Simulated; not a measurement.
# Optical response of SnS

What colour and refractive index does SnS have at this level of theory?

Calculated with an electronic-structure code; DFT, PBE, plane-wave PAW, default files, scalar-relativistic, independent-particle optical response without local fields.

### Step 1. The structure

Symmetry: Pnma, No. 62, orthorhombic system. Conventional cell: a = 11.200 Å, b = 3.987 Å, c = 4.334 Å, α = 90.00°, β = 90.00°, γ = 90.00°. Nearest to Sn lie 3 S at 2.63 to 2.67 Å. Nearest to S lie 3 Sn at 2.63 to 2.67 Å. Farther neighbours and most contacts between anions are not listed.

### Step 2. Spectrum

With the density converged, the vertical transitions are summed over the zone.

The input, input.yaml:

```yaml
crystal:
  lattice:
    - [11.2, 0.0, 0.0]
    - [0.0, 3.987, 0.0]
    - [0.0, 0.0, 4.334]
  atoms:
    - { symbol: Sn, position: [0.8806, 0.75, 0.8802] }
    - { symbol: Sn, position: [0.6194, 0.25, 0.3802] }
    - { symbol: Sn, position: [0.3806, 0.75, 0.6198] }
    - { symbol: Sn, position: [0.1194, 0.25, 0.1198] }
    - { symbol: S, position: [0.1492, 0.75, 0.5207] }
    - { symbol: S, position: [0.3508, 0.25, 0.0207] }
    - { symbol: S, position: [0.6492, 0.75, 0.9793] }
    - { symbol: S, position: [0.8508, 0.25, 0.4793] }
kpoints:
  mp_grid: { grid: [2, 6, 5] }
scf:
  occupations: { method: fixed }
hamiltonian:
  xc: pbe
  pseudopotentials: { kind: paw }
output:
  optics:
    e_range: [0, 20]
    de: 0.05
    sigma: 0.1
    nscf_kmesh: { grid: [4, 6, 6] }
    bands: { spectra_wanted_up_to: 20 }
```

On the command line:

```
$ dft run input.yaml --threads 8 --pin off --max-ram 16384MiB --backend cpu --events-out ev --progress --plain --runs-dir out
```

Numbers of over 12 decimals in the logs are rounded to 6 here.

Output:

```text
Engine: dft, aarch64-unknown-linux-gnu
Pseudopotentials: kind: paw
Pseudopotential: Sn, paw, valence charge 14, recommended cutoff 420 eV (normal), Sn.paw
Pseudopotential: S, paw, valence charge 6, recommended cutoff 420 eV (normal), S.paw
Functional definition: PBE
  parameter kappa = 0.804
  parameter beta = 0.066725
  exchange = pbe_x(kappa = kappa, mu = beta*pi^2/3)
  correlation = pbe_c(beta = beta)
Crystal: 8 atoms, lattice volume = 193.532 Å³
Basis set: ecut = 420 eV, 3783 PW (Γ)
Bands: 48, of which v1, the nominal top of the filled ones, is band 40 counted from 1 (39 counted from 0)
Symmetry: 8 space group operations
Space group: Pnma (ITA 62), of the structure as read, at distance tolerance 5.8e-5 Å
k-points: 24 of 60
Non-local potential: Sn, projectors of the file, l = 0: 2, l = 1: 2, l = 2: 2, l = 3: 2
Non-local potential: S, projectors of the file, l = 0: 2, l = 1: 2, l = 2: 2
PAW form: soft (Blöchl's): semilocal exchange-correlation on the pseudo side does not see the compensation charge
PAW one-centre angular grid: Sn, 590 points (default); XC on 64 Gauss nodes
PAW one-centre angular grid: S, 110 points (default); XC on 64 Gauss nodes
Initial density: superposition of atomic densities (neutral atoms: chi_scale 0, normalization atom), corrected by the library's trained network
Initial wavefunctions: pseudopotential atomic-orbital guess
Functional: x = pbe(κ = 0.804, μ = 0.219515), c = pbe(β = 0.066725)
SCF iter   1: F=—  HF=-27708.662853 eV  |F-HF|=—  |Δ(HF+E_count)|=         —  Δρ=1.59e-3  dr2=7.28e-3  ethr=1.77e-3  ⟨swp⟩=4.8  Hψ=3922  notcnv=0  defer=132
preconditioner: auto → Resta (q_TF=auto, 2.355 Å⁻¹)  ε∞=3.2  [insulator: Δε(μ)=0.833 eV  Ē_g=16.259 eV  n_scr=48 (ndim 8)  ℏωp=23.9 eV  f_vac=0.000  ε∞_Penn≈3.2]
SCF iter   2: F=—  HF=-27708.659201 eV  |F-HF|=—  |Δ(HF+E_count)|=   3.65e-3  Δρ=7.03e-4  dr2=7.10e-4  ethr=9.11e-6  ⟨swp⟩=2.9  Hψ=2401  notcnv=0  defer=138
SCF iter   3: F=—  HF=-27708.659527 eV  |F-HF|=—  |Δ(HF+E_count)|=   3.27e-4  Δρ=3.40e-4  dr2=1.51e-4  ethr=8.88e-7  ⟨swp⟩=2.4  Hψ=1953  notcnv=0  defer=138
SCF iter   4: F=—  HF=-27708.659706 eV  |F-HF|=—  |Δ(HF+E_count)|=   1.79e-4  Δρ=7.65e-5  dr2=8.89e-6  ethr=1.88e-7  ⟨swp⟩=2.0  Hψ=1470  notcnv=0  defer=105
SCF iter   5: F=—  HF=-27708.659713 eV  |F-HF|=—  |Δ(HF+E_count)|=   6.87e-6  Δρ=1.19e-5  dr2=2.32e-7  ethr=1.11e-8  ⟨swp⟩=2.9  Hψ=2006  notcnv=0  defer=76
SCF iter   6: F=—  HF=-27708.659714 eV  |F-HF|=—  |Δ(HF+E_count)|=   5.92e-7  Δρ=3.87e-6  dr2=2.30e-8  ethr=2.90e-10  ⟨swp⟩=2.0  Hψ=2046  notcnv=0  defer=66
SCF iter   7: F=—  HF=-27708.659714 eV  |F-HF|=—  |Δ(HF+E_count)|=   2.31e-8  Δρ=6.48e-7  dr2=8.03e-10  ethr=2.88e-11  ⟨swp⟩=2.0  Hψ=1805  notcnv=0  defer=66
SCF iter   8: F=—  HF=-27708.659714 eV  |F-HF|=—  |Δ(HF+E_count)|=  7.28e-10  Δρ=1.87e-7  dr2=6.36e-11  ethr=1.00e-12  ⟨swp⟩=2.1  Hψ=1925  notcnv=0  defer=66
SCF iter   9: F=-27708.659714 eV  HF=-27708.659714 eV  |F-HF|=7.28e-12  |Δ(HF+E_count)|=  5.46e-11  Δρ=3.51e-8  dr2=2.13e-12  ethr=1.00e-12  ⟨swp⟩=10.8  Hψ=4890  notcnv=0
SCF 1 converged in 9 iterations: F = -27708.659714 eV  dr2 = 2.13e-12
  greatest PAW one-centre occupation: 0.992 electrons in one spin orbital (limit 2), on the Sn atom at site 3 (counted from 0), in its partial waves of l = 2
NSCF: frozen V_eff on 48 k-points
output.optics: what the bands over the 133 summed would add to eps1, eps2 and the energy-loss function is held between a lower and an upper bound (7 Lanczos steps). eps1, eps2 and their loss function (loss_summed_bands) are given on every row as the summed bands alone make them. Along an axis, on a row where the two bounds hold the loss function to about 1 % of the greater of itself and 0.5 % of |1/eps|, its cell (loss_completed) is given, with the completed eps1 and eps2 that it is formed of (a cell that is left empty reads nan in the table and null in the record). The two bounds hold it so along every axis on all 401 rows up to 20.000 eV. [rest of the remark cut]
SCF converged after 9 iterations
Free energy (F): -27708.659714 eV
Harris-Foulkes:  -27708.659714 eV  (|F-HF|=7.28e-12)
Internal energy: -27708.659714 eV  (E = F + TS)
E sigma→0 (E₀):  -27708.659714 eV
Fermi energy:    8.232966 eV
--- Per-component energies (eV) ---
  E_band       = -404.415170
  E_kinetic    = 1169.335610
  E_local      = -4299.845453  (includes V_loc(G=0)·N_el)
  E_nonlocal   = -16.169841
  E_hartree    = 2451.396835
  E_xc         = -1921.442105
  E_vxc        = -736.188148  (∫ρ·V_xc dr)
  E_paw        = -18936.464114  (= ΣΔE_a)
  E_vpaw       = -1424.341006  (= ΣTr[D̂ρ^β])
  E_aug_tail   = 0.000005  (compensation charges beyond the density's cutoff)
  E_ewald      = -6155.470652
  E_smearing   = -0.000000  (= −TS)
  E_closure    = 0.000000  (closes the sum)
  Σ components = -27708.659714   (vs F -27708.659714, Δ=0.00e0)
--- Band table (eV; the first three rows and the last of 24) ---
  k-point 0: bands = [... 36 lower, 6.3706, 7.0902, 7.4856, 7.7480, 9.2227, 11.2097, 11.2554, 11.3257, ... 4 higher]
  k-point 1: bands = [... 36 lower, 6.7493, 7.0651, 7.7352, 7.7737, 9.4954, 10.1306, 11.1425, 11.1741, ... 4 higher]
  k-point 2: bands = [... 36 lower, 6.9378, 7.8432, 7.8440, 8.2330, 9.5372, 9.8691, 10.3816, 10.3977, ... 4 higher]
  k-point 23: bands = [... 36 lower, 6.6155, 6.6155, 6.6155, 6.6155, 10.9675, 10.9675, 10.9675, 10.9675, ... 4 higher]
```

The job ended after 1.9 min (8 threads of Arm Neoverse V1, shared host; peak memory 3.6 GiB).

In the SCF lines HF is the Harris–Foulkes energy and dr2 the Hartree energy of the density residual, in eV; the loop may stop once dr2 is under the threshold and the program's other checks hold. Hψ counts applications of the Hamiltonian.

Numbers from this step:

- electronic dielectric constant ε∞, mean over x, y and z (by symmetry where fewer were run): 16.13
- absorption onset, first axis (α over 10⁴ cm⁻¹, or the direct gap if that lies higher): 1.277 eV
- main peak of Im epsilon, first axis: 2.109 eV
- centre of weight of the strongest loss peak in the window: 16.62 eV
- photocurrent from vertical transitions in a film 500 nm thick on a perfect mirror (two passes), AM1.5G, no front reflection, all carriers collected: 46.74 mA/cm²
- least direct gap on the mesh: 0.9799 eV
- bands summed: 133
- spectra valid up to: 27.81 eV
- program's estimate of the k-sum error in Im epsilon: 0.09 %
- electrons in the f-sum: 55.20

The Im ε has structure finer than the step of the table below, so its rows give means over 0.5 eV, whole bins alone (the curve runs from 0 to 20 eV). Peaks (eV: height): E ∥ x 2.10: 23.0, 3.70: 21.9; E ∥ y 2.45: 34.5; E ∥ z 3.65: 21.7.

Im ε against photon energy; means over each step:

| photon energy (eV) | E ∥ x | E ∥ y | E ∥ z |
| --- | --- | --- | --- |
| 0.5 | 0 | 7.9e-4 | 0 |
| 1.0 | 0.0983 | 1.67 | 0.259 |
| 1.5 | 3.87 | 5.60 | 6.13 |
| 2.0 | 20.3 | 18.2 | 12.2 |
| 2.5 | 16.3 | 28.7 | 17.1 |
| 3.0 | 13.0 | 16.9 | 18.3 |
| 3.5 | 17.4 | 14.7 | 20.7 |
| 4.0 | 18.2 | 15.6 | 18.3 |
| 4.5 | 13.5 | 13.0 | 12.1 |
| 5.0 | 10.0 | 10.6 | 8.46 |
| 5.5 | 9.22 | 8.36 | 7.63 |
| 6.0 | 6.86 | 7.14 | 6.08 |
| 6.5 | 4.41 | 5.28 | 4.66 |
| 7.0 | 4.22 | 3.61 | 3.63 |
| 7.5 | 3.56 | 3.15 | 2.90 |
| 8.0 | 3.29 | 2.88 | 2.91 |
| 8.5 | 2.98 | 2.66 | 3.06 |
| 9.0 | 2.79 | 2.56 | 2.76 |
| 9.5 | 2.62 | 2.11 | 2.42 |
| 10.0 | 2.16 | 1.86 | 2.46 |
| 10.5 | 1.54 | 1.49 | 2.13 |
| 11.0 | 1.36 | 1.21 | 1.66 |
| 11.5 | 1.15 | 1.03 | 1.15 |
| 12.0 | 0.838 | 0.887 | 0.950 |
| 12.5 | 0.699 | 0.831 | 0.838 |
| 13.0 | 0.594 | 0.686 | 0.738 |
| 13.5 | 0.610 | 0.608 | 0.641 |
| 14.0 | 0.532 | 0.533 | 0.566 |
| 14.5 | 0.463 | 0.462 | 0.474 |
| 15.0 | 0.409 | 0.400 | 0.402 |
| 15.5 | 0.343 | 0.362 | 0.367 |
| 16.0 | 0.334 | 0.310 | 0.327 |
| 16.5 | 0.302 | 0.271 | 0.313 |
| 17.0 | 0.257 | 0.253 | 0.272 |
| 17.5 | 0.229 | 0.228 | 0.230 |
| 18.0 | 0.212 | 0.199 | 0.189 |
| 18.5 | 0.180 | 0.180 | 0.163 |
| 19.0 | 0.157 | 0.149 | 0.150 |
| 19.5 | 0.123 | 0.124 | 0.122 |

Re ε against photon energy:

```csv
photon energy (eV),E ∥ x,E ∥ y,E ∥ z
0,15.5,17.5,15.4
1,18.2,21.7,18.4
2,20.7,25.9,18.8
3,8.40,3.09,11.6
4,-0.291,0.835,-3.09
5,-2.88,-2.91,-3.63
6,-4.97,-3.27,-4.12
7,-2.49,-3.58,-2.87
8,-2.14,-2.28,-1.40
9,-1.53,-1.86,-1.50
10,-2.02,-1.57,-1.28
11,-1.36,-1.29,-1.61
12,-1.15,-0.897,-1.03
13,-0.613,-0.669,-0.701
14,-0.420,-0.410,-0.443
15,-0.239,-0.218,-0.229
16,-0.0101,-0.0503,-0.0404
17,0.0950,0.113,0.0820
18,0.229,0.231,0.213
19,0.331,0.330,0.340
20,0.455,0.451,0.463
```

Table of refractive index n and extinction k by photon energy:

```csv
photon energy (eV),"n, E ∥ x","k, E ∥ x","n, E ∥ y","k, E ∥ y"
0,3.94,0,4.18,0
1,4.26,0.00615,4.66,0.208
2,5.03,2.15,5.36,1.69
3,3.42,1.81,3.15,2.62
4,2.97,3.02,2.91,2.76
5,1.94,2.58,2.05,2.67
6,1.28,2.57,1.50,2.35
7,1.12,1.94,0.836,2.07
8,0.946,1.74,0.821,1.72
9,0.898,1.53,0.798,1.58
10,0.679,1.57,0.669,1.42
11,0.533,1.28,0.483,1.24
12,0.358,1.13,0.415,1.03
13,0.339,0.853,0.380,0.902
14,0.355,0.739,0.363,0.736
15,0.340,0.596,0.342,0.579
16,0.404,0.416,0.362,0.426
17,0.429,0.298,0.442,0.288
18,0.522,0.209,0.518,0.193
19,0.590,0.134,0.588,0.126
20,0.679,0.0779,0.677,0.0847
```

Values under 1 per cm are given as 1. Absorption coefficient against photon energy:

| photon energy (eV) | E ∥ x (1/cm) | E ∥ y (1/cm) | E ∥ z (1/cm) |
| --- | --- | --- | --- |
| 0.000 | 1 | 1 | 1 |
| 0.500 | 1 | 1 | 1 |
| 1.000 | 623 | 21056 | 214 |
| 1.500 | 38437 | 75579 | 1.1e5 |
| 2.000 | 4.4e5 | 3.4e5 | 2.9e5 |
| 2.500 | 5.5e5 | 9.4e5 | 5.5e5 |
| 3.000 | 5.5e5 | 8.0e5 | 6.6e5 |
| 3.500 | 7.5e5 | 8.4e5 | 9.8e5 |
| 4.000 | 1.2e6 | 1.1e6 | 1.3e6 |
| 4.500 | 1.4e6 | 1.3e6 | 1.4e6 |
| 5.000 | 1.3e6 | 1.4e6 | 1.3e6 |
| 5.500 | 1.4e6 | 1.4e6 | 1.3e6 |
| 6.000 | 1.6e6 | 1.4e6 | 1.4e6 |
| 6.500 | 1.4e6 | 1.6e6 | 1.4e6 |
| 7.000 | 1.4e6 | 1.5e6 | 1.4e6 |
| 7.500 | 1.4e6 | 1.4e6 | 1.2e6 |
| 8.000 | 1.4e6 | 1.4e6 | 1.2e6 |
| 8.500 | 1.4e6 | 1.3e6 | 1.3e6 |
| 9.000 | 1.4e6 | 1.4e6 | 1.4e6 |
| 9.500 | 1.5e6 | 1.5e6 | 1.4e6 |
| 10.000 | 1.6e6 | 1.4e6 | 1.5e6 |
| 10.500 | 1.5e6 | 1.4e6 | 1.5e6 |
| 11.000 | 1.4e6 | 1.4e6 | 1.6e6 |
| 11.500 | 1.4e6 | 1.3e6 | 1.5e6 |
| 12.000 | 1.4e6 | 1.3e6 | 1.3e6 |
| 12.500 | 1.3e6 | 1.2e6 | 1.3e6 |
| 13.000 | 1.1e6 | 1.2e6 | 1.2e6 |
| 13.500 | 1.1e6 | 1.1e6 | 1.2e6 |
| 14.000 | 1.0e6 | 1.0e6 | 1.1e6 |
| 14.500 | 9.5e5 | 9.7e5 | 1.0e6 |
| 15.000 | 9.1e5 | 8.8e5 | 8.9e5 |
| 15.500 | 7.6e5 | 7.8e5 | 8.0e5 |
| 16.000 | 6.7e5 | 6.9e5 | 7.0e5 |
| 16.500 | 6.2e5 | 5.6e5 | 6.2e5 |
| 17.000 | 5.1e5 | 5.0e5 | 5.5e5 |
| 17.500 | 4.2e5 | 4.2e5 | 4.5e5 |
| 18.000 | 3.8e5 | 3.5e5 | 3.5e5 |
| 18.500 | 3.0e5 | 3.0e5 | 2.7e5 |
| 19.000 | 2.6e5 | 2.4e5 | 2.5e5 |
| 19.500 | 1.9e5 | 1.9e5 | 1.9e5 |
| 20.000 | 1.6e5 | 1.7e5 | 1.7e5 |

The reflectivity at normal incidence by photon energy; read off at these points:

```
photon energy (eV)  E ∥ x (%)  E ∥ y (%)  E ∥ z (%)
              0.00       35.4       37.7       35.3
              0.50       36.1       38.5       36.0
              1.00       38.4       41.9       38.7
              1.50       44.3       45.1       42.3
              2.00       50.9       50.5       44.6
              2.10       51.2       51.3       44.1
              2.50       44.7       59.1       47.7
              3.00       40.0       47.6       46.5
              3.50       45.1       44.6       50.3
              4.00       52.3       49.2       55.7
              4.50       53.3       51.9       57.7
              5.00       49.3       50.0       50.9
              5.50       47.5       51.4       46.5
              6.00       56.6       49.0       53.7
              6.50       54.8       56.2       49.7
              6.60       52.1       57.0       49.0
              7.00       45.7       56.3       50.3
              7.50       45.5       49.5       43.4
              8.00       44.5       47.6       37.7
              8.50       42.1       41.7       35.0
              9.00       39.5       44.3       39.0
              9.50       43.0       47.4       38.3
             10.00       48.7       44.4       37.1
             10.35       51.8       48.6       41.3
             10.50       50.3       49.0       42.7
             11.00       46.7       48.2       47.1
             11.35       48.9       48.0       51.2
             11.50       49.4       47.5       50.6
             12.00       54.2       45.9       47.3
             12.50       49.7       43.1       45.2
             13.00       46.2       44.1       43.2
             13.50       39.0       40.6       42.0
             14.00       40.4       39.5       39.6
             14.50       37.3       38.5       40.4
             15.00       36.8       35.9       36.5
             15.50       31.4       30.6       31.4
             16.00       24.7       28.9       27.3
             16.50       23.3       22.5       21.6
             17.00       19.5       18.2       20.0
             17.50       14.3       14.3       16.7
             18.00       11.5       11.5       12.6
             18.50       9.09       8.74       8.75
             19.00       7.28       7.30       6.95
             19.50       5.53       5.09       5.10
             20.00       3.86       3.96       3.72
```

From ε follow the optical constants at some laser and lamp lines:

```csv
wavelength (nm),n x,k x,R (%) x,1/α x,n y,k y,R (%) y,1/α y
1550,4.13,0.000,37.2,over 1 mm,4.47,0.008,40.3,15 µm
800,5.09,0.300,45.3,212 nm,5.11,0.561,45.7,113 nm
633,5.13,2.023,50.7,25 nm,5.39,1.620,50.4,31 nm
405,3.49,1.776,40.1,18 nm,3.17,2.603,47.5,12 nm
365,3.73,2.006,43.5,14 nm,2.92,2.419,45.0,12 nm
308,2.93,3.016,52.2,8.1 nm,2.88,2.785,49.5,8.8 nm
248,1.94,2.579,49.3,7.7 nm,2.05,2.665,50.0,7.4 nm
```

Rows near the edge hang on the gap, which this functional as a rule makes too small, and phonon-assisted absorption is left out.

In reflection the computed colour is light grey: x = 0.314, y = 0.336, luminous reflectivity 49 %.

The f-sum over the summed bands holds 55.2 of the cell's 80 electrons outside the frozen cores. Up to 20 eV the strength has a mean oscillator energy of 4.2 eV, well above the main peak, so higher transitions carry much of it.

### Step 3. Results

| Property | Result |
| --- | --- |
| electronic dielectric constant ε∞, mean over x, y and z (by symmetry where fewer were run) (independent particles) | 16.1 |
| absorption onset, first axis (α over 10⁴ cm⁻¹, or the direct gap if that lies higher) | 1.28 eV |
| main peak of Im epsilon, first axis | 2.11 eV |
| centre of weight of the strongest loss peak in the window, first axis | 16.6 eV |
| photocurrent from vertical transitions in a film 500 nm thick on a perfect mirror (two passes), AM1.5G, no front reflection, all carriers collected | 46.7 mA/cm² |

What this shows: At this level (PBE, independent particles) SnS has a mean ε∞ = 16.1 and n = 4.13 at 1550 nm (E ∥ x); absorption sets in near 1.3 eV, and Im ε peaks at 2.1 eV (E ∥ x). The absorption coefficient passes 10⁴ cm⁻¹ at 1.28 eV, in the infrared, so it absorbs across the visible. Distinct maxima of Im ε, read by a parabola through the highest points, lie at 2.11 eV (23) and 3.72 eV (22) for E ∥ x. The static values by axis are 15.52 (x), 17.47 (y), 15.41 (z). The f-sum over the summed bands holds 55.2 of the cell's 80 electrons outside the frozen cores. Up to 20 eV the strength has a mean oscillator energy of 4.2 eV, well above the main peak, so higher transitions carry much of it. In reflection the computed colour is light grey: x = 0.314, y = 0.336, luminous reflectivity 49 %. Excitons and phonon-assisted transitions are missing, and so are local fields; PBE gaps are as a rule too small, which pulls the onset down and ε∞ up. In the base run ε includes the program's bounded estimate of what the bands above those summed add. Spin-orbit coupling is left out although heavy atoms are present.

[Logs are printed without paths, hosts, clocks, repeated set-up lines and the standing remarks that a program may print on its own settings, such as how far it seeks lower states.]

[Hosts, paths, dates, database ids (printed as entryN), source tags and the programs' standing remarks are cut or masked in the printed files.]
